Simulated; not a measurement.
# F_O in SiO2 (P3_121), charge +1, part 2 of 2

How does the lattice of SiO2 (P3_121) respond to F_O at charge +1, and which states lie at the filling edge? The model is a cell of 72 host atoms with 1 O taken out and 1 F put in.

Plane-wave PAW DFT, r2SCAN, HSE06 and PBE0 form with 0.4 exact exchange; relaxation and single points of a defect supercell at fixed charge in a uniform background.

So far: Starting point; Relaxation, r2SCAN.

**3. Relaxing the atoms, HSE06**

Level of this step: plane-wave PAW DFT, HSE06; relaxation of all atoms of a supercell at fixed charge in a uniform background; PAW set soft_1.

A change of functional changes the forces, most of all where a carrier localises, so the structure is relaxed again under HSE06.

The sampling is now the zone centre alone.

The input, qp1.hrelax/input.yaml:

```yaml
crystal:
  checkpoint: "../qp1.relax.run"
  host: checkpoint
total_charge: 1
basis:
  ecutwfc: 420
  xc_grid: 2
hamiltonian:
  xc: hse06
  pseudopotentials: { kind: paw, paw: { folder: soft_1 } }
kpoints:
  mp_grid: { grid: [1, 1, 1] }
scf:
  occupations: { method: fixed }
  max_iter: 100
output:
  forces: true
  charged_corrections:
    epsilon: [2.49, 2.49, 2.52]
    static_epsilon: [4.64, 4.64, 4.86]
    defect_position: [0.293394, 0.427912, 0.558959]
relax:
  f_tol: 0.03
  max_steps: 40
  escape_saddle: false
checkpoint:
  write: "../qp1.hrelax.run"
  compress: false
  write_wavefunctions: true
  write_every: 100000
```

Run with:

```console
$ dft run input.yaml --threads 8 --pin off --max-ram 18841MiB --backend cpu --events-out ev --progress --plain --runs-dir out
```

Numbers of over 12 decimals in the logs are rounded to 6 here.

The log of the run:

```text
[...]
crystal.checkpoint: the structure is that of <dir>, a `relax` run, at its step 7: its result, under r2scan at a charge of 1 e; 72 atoms read, 0 with a starting moment; this deck's functional is hse06; no density is read with it (checkpoint.read); [...]
exact exchange: scf.exx.singularity resolves to wigner_seitz, which cuts the screened interaction at the faces of the exchange supercell's Wigner-Seitz cell, so that each pair interacts once, at the shortest of its separations (the periodic images that this [...]
[...]
davidson cushion auto → on  (no smearing: the cushion is to keep the highest requested band from converging to the state above it; pin scf.eigensolver.cushion to override)
Crystal: 72 atoms, lattice volume = 908.797 Å³
Basis set: ecut = 420 eV, 17845 PW (Γ), exchange–correlation on 144×144×150 points (8 copies of the dense FFT grid, shifted against one another)
Bands: 264, of which v1, the nominal top of the filled ones, is band 192 counted from 1 (191 counted from 0)
Symmetry: 1 space group operations
[...]
k-points: 1
[...]
SCF iter   1: F=—  HF=-42870.878575 eV  |F-HF|=—  |Δ(HF+E_count)|=         —  Δρ=1.44e-1  dr2=1.71e2  ethr=1.00e-1  ⟨swp⟩=6.0  Hψ=975  notcnv=0
[...]
SCF iter  11: F=-42822.436525 eV  HF=-42822.436525 eV  |F-HF|=1.26e-8  |Δ(HF+E_count)|=   9.12e-9  Δρ=2.74e-6  dr2=4.00e-8  ethr=1.37e-10  ⟨swp⟩=4.0  Hψ=776  notcnv=0
SCF 1 converged in 11 iterations: F = -42822.436525 eV  dr2 = 4.00e-8
[...]
Exchange kernel: α = 0.2500, screened, ω = 0.2079 Å⁻¹, Wigner–Seitz truncation, v(0) = 892.1128 eV·Å³, q-mesh 1×1×1, nearest image of the exchange supercell L = 9.84 Å, pair-density grid 45×45×54, without the augmentation charges, whose exchange is taken in [...]
Frozen-core exchange: fock
[...]
SCF iter   6: F=-42830.869282 eV  HF=-42830.869281 eV  |F-HF|=3.81e-7  |Δ(HF+E_count)|=   7.39e-5  Δρ=2.46e-5  dr2=8.91e-6  ethr=3.15e-8  ⟨swp⟩=4.0  Hψ=833  notcnv=0
SCF 2 stopped early in 6 iterations: F = -42830.869282 eV  dr2 = 8.91e-6
  Residual-converged pass: ⟨swp⟩=4.0  Hψ=824  notcnv=0  max |occ|·‖R‖ = 5.4e-6 eV (tolerance 6.7e-6 eV)  dr2=9.19e-6  dr2_onsite=2.76e-7  max |Δocc| = 0.0e0
hybrid outer 1: dexx = +1.330e-1 eV, tail = 1.45e-4 eV
SCF iter   1: F=—  HF=-42830.868485 eV  |F-HF|=—  |Δ(HF+E_count)|=         —  Δρ=3.91e-5  dr2=7.84e-6  ethr=1.89e-7  ⟨swp⟩=7.0  Hψ=748  notcnv=0
[...]
SCF iter   4: F=-42830.868485 eV  HF=-42830.868485 eV  |F-HF|=9.68e-9  |Δ(HF+E_count)|=   7.59e-8  Δρ=1.33e-6  dr2=1.20e-8  ethr=6.61e-11  ⟨swp⟩=4.0  Hψ=788  notcnv=0
SCF 3 converged in 4 iterations: F = -42830.868485 eV  dr2 = 1.20e-8
[...]
hybrid outer 2: dexx = +1.786e-6 eV, tail = 5.01e-8 eV, Δε = 8.06e-4 eV (about 1.52e-5 eV left of the loop's levels), ΔF = 1.82e-3 eV/Å (tail 1.92e-4)
relax step   1: F+E_penalty+E_count = -42830.86848539 eV  Δ(F+E_penalty+E_count) = +0.000e0 eV  max|allowed force component| = 7.427e-2 eV/Å  Δτ_max = 0.0000 Å  (21 SCF iters, accepted)
[...]
relax step   2: F+E_penalty+E_count = -42830.87567562 eV  Δ(F+E_penalty+E_count) = -7.190e-3 eV  max|allowed force component| = 5.546e-2 eV/Å  Δτ_max = 0.0037 Å  (9 SCF iters, accepted)
relax step   3: F+E_penalty+E_count = -42830.87947781 eV  Δ(F+E_penalty+E_count) = -3.802e-3 eV  max|allowed force component| = 3.604e-1 eV/Å  Δτ_max = 0.0152 Å  (11 SCF iters, accepted)
relax step   4: F+E_penalty+E_count = -42830.88122527 eV  Δ(F+E_penalty+E_count) = -1.747e-3 eV  max|allowed force component| = 3.332e-1 eV/Å  Δτ_max = 0.0150 Å  (8 SCF iters, dr2 threshold 7.24e-5 eV, accepted)
relax step   5: F+E_penalty+E_count = -42830.89172113 eV  Δ(F+E_penalty+E_count) = -1.050e-2 eV  max|allowed force component| = 2.186e-2 eV/Å  Δτ_max = 0.0092 Å  (8 SCF iters, dr2 threshold 9.49e-5 eV, accepted)
[...]
relax step   6: F+E_penalty+E_count = -42830.89172128 eV  Δ(F+E_penalty+E_count) = -1.481e-7 eV  max|allowed force component| = 2.206e-2 eV/Å  Δτ_max = 0.0000 Å  (5 SCF iters, accepted)
hybrid SCF converged: 2 outer / 5 inner (+0 warm-up), last move |dexx| = 4.00e-10 eV, tail = 7.81e-9 eV
Stability not checked: this state was not tested for a lower state beside it, because the functional holds exact exchange (a hybrid, or Hartree-Fock), whose exchange loop this test does not read (fock_operator; see scf.lower_state_search)
Free energy (F): -42830.891721 eV
[...]
Internal energy: -42830.891721 eV  (E = F + TS)
E sigma→0 (E₀):  -42830.891721 eV
Fermi energy:    1.175817 eV
[...]
--- Forces (eV/Å), atoms counted from 1 ---
  atom   1  Si     0.00017592     0.00048617    -0.00320885
  atom   2  Si     0.00088323     0.00097218    -0.00405116
  [... 1 atom left out ...]
  atom   4  O     -0.00354736    -0.00835601     0.00762866
  [... 4 atoms left out ...]
  atom   9  O      0.00246251     0.00578418     0.00153291
  atom  10  Si     0.00456221    -0.01633805    -0.00748721
  [... 3 atoms left out ...]
  atom  14  F      0.01157447     0.00253741    -0.00040163
  atom  15  O     -0.00210624    -0.00061278    -0.00455439
  atom  16  O     -0.00133447     0.00148000    -0.00446410
  [... 9 atoms left out ...]
  atom  26  O     -0.00033901    -0.00231271     0.00125421
  [... 3 atoms left out ...]
  atom  30  Si    -0.01333011     0.00801436     0.02206926
  [... 3 atoms left out ...]
  atom  34  O     -0.00620081     0.00025151    -0.00805144
  atom  35  O      0.00212472    -0.00129643    -0.00028384
  [... 37 atoms left out ...]
  max |Σ_I F_I| component: 5.22e-4 eV/Å
[...]
--- Band table (eV) ---
[...]
guard bands above this table: 24 of the run's 264 bands. The solve was not asked for them (output.publish_guard_bands: true or output.eigenvalues: true publishes all)
--- Relaxed structure (6 steps of the walk, 6 accepted, 0 SCFs on fresh bases) ---
  F+E_penalty+E_count = -42830.89172128 eV   max|allowed force component| = 2.206e-2 eV/Å
  atoms:
    - { symbol: Si, position: [0.266394, 0.266326, 0.001207] }
    - { symbol: Si, position: [-0.004412, 0.238809, 0.331834] }
    [... 1 atom left out ...]
    - { symbol: O, position: [0.130677, 0.213999, 0.396820] }
    [... 4 atoms left out ...]
    - { symbol: O, position: [0.426853, 0.295652, 0.437391] }
    - { symbol: Si, position: [0.261635, 0.248392, 0.494747] }
    [... 3 atoms left out ...]
    - { symbol: F, position: [0.296398, 0.420800, 0.565933] }
    - { symbol: O, position: [0.074556, 0.360153, 0.723647] }
    - { symbol: O, position: [0.207998, 0.131969, 0.608138] }
    [... 9 atoms left out ...]
    - { symbol: O, position: [0.365448, 0.573298, 0.274895] }
    [... 3 atoms left out ...]
    - { symbol: Si, position: [0.230995, 0.506028, 0.677093] }
    [... 3 atoms left out ...]
    - { symbol: O, position: [0.207793, 0.626197, 0.597409] }
    - { symbol: O, position: [0.370784, 0.574884, 0.772479] }
    [... 37 atoms left out ...]
```

It took 4 min on 8 threads of Arm Neoverse V1, shared host; peak memory 2.2 GiB; 30 min of CPU time.

Relaxation path:

```csv
step,energy less that of the first step (eV),largest force component (eV/Å)
1,0.0000,0.0743
2,-0.0072,0.0555
3,-0.0110,0.3604
4,-0.0127,0.3332
5,-0.0232,0.0219
6,-0.0232,0.0221
```

The atoms that moved most (Å):

```csv
atom,dx,dy,dz,length
O17,0.007,0.013,-0.014,0.020
O71,0.009,0.013,-0.011,0.020
O51,0.009,0.013,0.012,0.020
O15,0.003,0.014,0.013,0.019
O53,0.009,0.011,-0.013,0.019
O33,0.007,0.014,0.010,0.019
O40,-0.014,0.002,0.012,0.019
O35,0.007,0.011,-0.013,0.019
```

The largest force component ends at 0.0221 eV/Å, within the tolerance of 0.03 eV/Å. The energy fell by 0.02 eV.

Neighbours of F14 at the end:

```csv
atom,distance (Å)
Si10,1.735
Si30,1.763
O16,2.564
O9,2.586
O34,2.594
O35,2.595
O15,2.596
O4,2.615
```

**4. Single point on the relaxed structure**

This run also reports how far each state near the gap is spread.

The input, qp1.hyb/input.yaml:

```yaml
crystal:
  checkpoint: "../qp1.hrelax.run"
  host: checkpoint
total_charge: 1
basis:
  ecutwfc: 420
  xc_grid: 2
hamiltonian:
  xc: hse06
  pseudopotentials: { kind: paw, paw: { folder: soft_1 } }
kpoints:
  mp_grid: { grid: [1, 1, 1] }
scf:
  occupations: { method: fixed }
  max_iter: 100
output:
  forces: true
  charged_corrections:
    epsilon: [2.49, 2.49, 2.52]
    static_epsilon: [4.64, 4.64, 4.86]
    defect_position: [0.293394, 0.427912, 0.558959]
  eigenvalues: true
  eigenstates: { localisation: true }
  populations: true
checkpoint:
  read: "../qp1.hrelax.run"
  write: "../qp1.hyb.run"
  compress: false
  write_wavefunctions: false
  write_every: 100000
```

The log of the run:

```text
[...]
Crystal: 72 atoms, lattice volume = 908.797 Å³
Basis set: ecut = 420 eV, 17845 PW (Γ), exchange–correlation on 144×144×150 points (8 copies of the dense FFT grid, shifted against one another)
Bands: 264, of which v1, the nominal top of the filled ones, is band 192 counted from 1 (191 counted from 0)
Symmetry: 1 space group operations
[...]
k-points: 1
[...]
Stability of the state it starts from, as read at its close in the unpolarized treatment: not read, because the functional holds exact exchange (a hybrid, or Hartree-Fock), whose exchange loop this test does not read (fock_operator)
[...]
Frozen-core exchange: fock
[...]
SCF iter   2: F=-42830.891721 eV  HF=-42830.891721 eV  |F-HF|=2.18e-10  |Δ(HF+E_count)|=  4.95e-10  Δρ=5.32e-7  dr2=5.89e-10  ethr=3.40e-12 (applied; sched 1.00e-12)  ⟨swp⟩=2.0  Hψ=581  notcnv=0
SCF 1 converged in 2 iterations: F = -42830.891721 eV  dr2 = 5.89e-10
[...]
[... 9 atoms left out ...]
  atom  26  O     -0.00033242    -0.00231762     0.00125428
  [... 3 atoms left out ...]
  atom  30  Si    -0.01334483     0.00801246     0.02206771
  [... 3 atoms left out ...]
  atom  34  O     -0.00620935     0.00025092    -0.00803907
  atom  35  O      0.00209624    -0.00129304    -0.00029392
  [... 37 atoms left out ...]
  max |Σ_I F_I| component: 5.38e-4 eV/Å
[...]
F Makov-Payne    = n/a  (the rows are of the electrons' constant alone; dft place-levels tells what screens the charge)
[...]
--- Band table (eV) ---
[...]
--- Löwdin populations: 72 sites ---
  site symbol       q [e]
     0     Si      2.1972
     1     Si      2.1899
  [... 1 atom left out ...]
     3      O      6.7712
  [... 4 atoms left out ...]
     8      O      6.7698
     9     Si      2.1349
  [... 3 atoms left out ...]
    13      F      7.3910
    14      O      6.7694
    15      O      6.7694
  [... 9 atoms left out ...]
    25      O      6.7892
  [... 3 atoms left out ...]
    29     Si      2.1378
  [... 3 atoms left out ...]
    33      O      6.7702
    34      O      6.7668
  [... 37 atoms left out ...]
  spilling = 0.013747 (of n_electrons = 384.000000)
[key lines of the parts left out:]
Free energy (F): -42830.891721 eV
Fermi energy:    1.175818 eV
```

The job ended after 40 s (8 threads; peak memory 2.3 GiB).

From eigenstates.tsv, first k-point; energies on the run's zero. The participation number counts the atoms that a state is spread over, of 72; bands count from 0.

```csv
spin,band,energy (eV),occupation,participation,largest share on,share
both,186,0.990,2.00,25.8,O58,0.09
both,187,1.027,2.00,25.7,O70,0.09
both,188,1.114,2.00,29.7,O41,0.07
both,189,1.146,2.00,31.4,O44,0.06
both,190,1.154,2.00,27.7,O18,0.09
both,191,1.176,2.00,26.0,O41,0.08
both,192,8.756,0.00,52.8,F14,0.05
both,193,10.403,0.00,19.6,F14,0.14
both,194,10.696,0.00,31.8,Si30,0.07
both,195,11.100,0.00,42.3,Si10,0.07
both,196,11.198,0.00,45.2,O27,0.05
```

Under HSE06 at the zone centre alone, the highest filled state is spread over 26 of 72 atoms, and the lowest empty one, 7.58 eV above it, is spread over 53 of 72 atoms.

Valence electrons by atom (Löwdin), nearest atoms first, with the excess over far atoms of the same element, which can also hold differences between inequivalent host sites (the log counts sites from 0):

```csv
atom,distance from the centre (Å),electrons,excess
F14,0.12,7.391,-
Si30,1.75,2.138,-0.059
Si10,1.78,2.135,-0.062
O34,2.52,6.770,-0.013
O4,2.59,6.771,-0.012
O15,2.61,6.769,-0.014
O9,2.62,6.770,-0.014
O35,2.63,6.767,-0.017
```

**5. Single point on the relaxed structure**

The energy is taken again at one point at (¼, ¼, ¼), on the same structure.

The sampling is now one point at (¼, ¼, ¼).

qp1.hybq/input.yaml, as its differences from qp1.hyb/input.yaml of step 4:

```diff
@@ -11,3 +11,3 @@
 kpoints:
-  mp_grid: { grid: [1, 1, 1] }
+  mp_grid: { grid: [1, 1, 1], shift: [0.25, 0.25, 0.25] }
 scf:
@@ -22,7 +22,5 @@
   eigenvalues: true
-  eigenstates: { localisation: true }
-  populations: true
 checkpoint:
   read: "../qp1.hrelax.run"
-  write: "../qp1.hyb.run"
+  write: "../qp1.hybq.run"
   compress: false
```

The log of the run:

```text
[...]
Warning: kpoints.mp_grid.shift: disabling space-group detection — at a shift other than 0 and half a step a hybrid functional's run that is held to the crystal's symmetry can end above its lowest state, and by default nothing tells of it, so the full k-mesh [...]
[...]
Crystal: 72 atoms, lattice volume = 908.797 Å³
Basis set: ecut = 420 eV, 17845 PW (Γ), exchange–correlation on 144×144×150 points (8 copies of the dense FFT grid, shifted against one another)
Bands: 264, of which v1, the nominal top of the filled ones, is band 192 counted from 1 (191 counted from 0)
Symmetry: 1 space group operations
k-points: 1
[...]
SCF iter   4: F=-42822.328912 eV  HF=-42822.328959 eV  |F-HF|=4.75e-5  |Δ(HF+E_count)|=   2.06e-3  Δρ=1.75e-4  dr2=1.73e-4  ethr=3.26e-8  ⟨swp⟩=5.0  Hψ=1671  notcnv=0
eigensolver tolerance schedule calibrated: the retry pair's looser diagonalisation under-reported the residual by θ = 0.28 (0.15/decade); [...]
[...]
Internal energy: -42830.933017 eV  (E = F + TS)
E sigma→0 (E₀):  -42830.933017 eV
Fermi energy:    1.164800 eV
[...]
--- Forces (eV/Å), atoms counted from 1 ---
  atom   1  Si     0.00147377     0.00240110    -0.00324709
  atom   2  Si     0.00406342     0.00239193    -0.00124551
  [... 1 atom left out ...]
  atom   4  O     -0.00675997    -0.00091251    -0.00181417
  [... 4 atoms left out ...]
  atom   9  O      0.00444780    -0.00137285     0.00233709
  atom  10  Si     0.00632388    -0.01275328    -0.00649913
  [... 3 atoms left out ...]
  atom  14  F      0.00641763     0.00117335    -0.00148728
  atom  15  O      0.00429790    -0.01542464    -0.00427444
  atom  16  O      0.00687760     0.00318488     0.00123152
  [... 9 atoms left out ...]
  atom  26  O     -0.01227428    -0.00065362     0.00574185
  [... 3 atoms left out ...]
  atom  30  Si    -0.01285327     0.01264846     0.01956910
  [... 3 atoms left out ...]
  atom  34  O     -0.00017630     0.00456202    -0.00211638
  atom  35  O     -0.00803246     0.00204792     0.00499323
  [... 37 atoms left out ...]
  max |Σ_I F_I| component: 4.56e-4 eV/Å
[...]
--- Band table (eV) ---
[...]
[key lines of the parts left out:]
Free energy (F): -42830.933017 eV
```

Elapsed: 2.8 min, on 8 threads; peak memory 2.8 GiB; 21 min of CPU time.

Under HSE06 at one point at (¼, ¼, ¼) the largest force component on this structure is 0.02 eV/Å. Filled and empty levels lie 8.27 eV apart.

**6. Single point, PBE0 form with 0.4 exact exchange**

PBE0 form with 0.4 exact exchange on the same structure is run to see how far the result rests on the functional; the sampling changes too, to the zone centre alone, so differences hold both changes.

The sampling is now the zone centre alone.

qp1.hyb2/input.yaml, as its differences from qp1.hybq/input.yaml of step 5:

```diff
@@ -8,6 +8,6 @@
 hamiltonian:
-  xc: hse06
+  xc: { preset: pbe0, exx: 0.4 }
   pseudopotentials: { kind: paw, paw: { folder: soft_1 } }
 kpoints:
-  mp_grid: { grid: [1, 1, 1], shift: [0.25, 0.25, 0.25] }
+  mp_grid: { grid: [1, 1, 1] }
 scf:
@@ -24,3 +24,3 @@
   read: "../qp1.hrelax.run"
-  write: "../qp1.hybq.run"
+  write: "../qp1.hyb2.run"
   compress: false
```

The log of the run:

```text
[...]
Warning: checkpoint.read: hamiltonian.xc differs: saved hse06, current {"exchange":"pbe","correlation":"pbe","exx":{"coeff":0.4,"omega":null}}; the SCF iterates under this deck's functional from the saved state
Warning: checkpoint.read: where the exact-exchange loop starts from the saved orbitals it accepts no state on its first cycle, because this run solves another Hamiltonian than the state is shown to have been converged in: a small first step does not show that [...]
[...]
Crystal: 72 atoms, lattice volume = 908.797 Å³
Basis set: ecut = 420 eV, 17845 PW (Γ), exchange–correlation on 144×144×150 points (8 copies of the dense FFT grid, shifted against one another)
Bands: 264, of which v1, the nominal top of the filled ones, is band 192 counted from 1 (191 counted from 0)
Symmetry: 1 space group operations
[...]
k-points: 1
[...]
Internal energy: -42850.966184 eV  (E = F + TS)
E sigma→0 (E₀):  -42850.966184 eV
Fermi energy:    -0.303734 eV
[...]
--- Forces (eV/Å), atoms counted from 1 ---
  atom   1  Si     0.00502753     0.00546177    -0.00338388
  atom   2  Si     0.00391050     0.00007631    -0.00106110
  [... 1 atom left out ...]
  atom   4  O     -0.00679832     0.11355818     0.12181985
  [... 4 atoms left out ...]
  atom   9  O     -0.12312609    -0.19289353    -0.06466202
  atom  10  Si     0.00708994    -0.01788708    -0.01602922
  [... 3 atoms left out ...]
  atom  14  F     -0.07445324    -0.11963131     0.05544862
  atom  15  O      0.18053314     0.07486408     0.09224558
  atom  16  O      0.16902728     0.03048313    -0.15571139
  [... 9 atoms left out ...]
  atom  26  O     -0.08816182     0.15374883    -0.10224400
  [... 3 atoms left out ...]
  atom  30  Si    -0.02429513     0.00724284     0.02366545
  [... 3 atoms left out ...]
  atom  34  O      0.17561233    -0.00805855    -0.00725295
  atom  35  O     -0.15733356     0.12004352    -0.11758317
  [... 37 atoms left out ...]
  max |Σ_I F_I| component: 1.01e-4 eV/Å
[...]
--- Band table (eV) ---
[...]
[key lines of the parts left out:]
Free energy (F): -42850.966184 eV
```

The job ended after 62 s (8 threads; peak memory 2.2 GiB; 7.7 min of CPU time).

Under PBE0 form with 0.4 exact exchange at the zone centre alone the largest force component on this structure is 0.19 eV/Å, so it isn't at rest in these settings. Filled and empty levels lie 9.96 eV apart, against 7.58 eV under HSE06 at the same k-points.

**7. Results**

- charge: +1
- total moment: none, the run has no spin polarisation
- energy gained in the first finished relaxation of this state as set up: 4.85 eV, from the randomly displaced start
- largest displacement from the ideal sites (HSE06): 0.17 Å, counted against the far atoms
- neighbours of F14 (HSE06): Si 1.74, Si 1.76, O 2.56, O 2.59, O 2.59, O 2.59, O 2.60, O 2.62 Å
- move of F14 off its site: 0.12 Å
- highest filled state at the first k-point: spread over 26 of 72 atoms
- lowest empty state at the first k-point: 7.58 eV above it, spread over 53 of 72 atoms

In words: At charge +1 the cell relaxes by 4.85 eV from its start (a figure that depends in part on that start) in its first finished relaxation; after the last one (HSE06) atoms stand up to 0.17 Å from the ideal sites; at the first k-point the highest filled state is spread over 26 of 72 atoms and the lowest empty one lies 7.58 eV above it. The energy fell by 4.848 eV from the randomly displaced start; against the sites as typed, Si10 ends farthest off, by 0.16 Å, once the mean shift is taken out. Under HSE06, first to last step the energy falls by 0.023 eV; the largest move, 0.020 Å, is that of O17. Limits: sampling at the zone centre alone can move energies of charged and open-shell states by tenths of an eV or more in cells of this size; the structures are those of HSE06; force components of up to 0.19 eV/Å remain in a run at the final settings.

[Logs are printed without paths, hosts, clocks, repeated set-up lines and the standing remarks that a program may print on its own settings, such as how far it seeks lower states.]

[Hosts, paths, dates, database ids (printed as entryN), source tags and the programs' standing remarks are cut or masked in the printed files.]

[A defect's name tells the site on which it was built; relaxed atoms can leave that site.]

[For some hosts the program warned that the k-mesh of the response run may be too coarse for force constants and the static dielectric constant; such warnings are not shown here.]
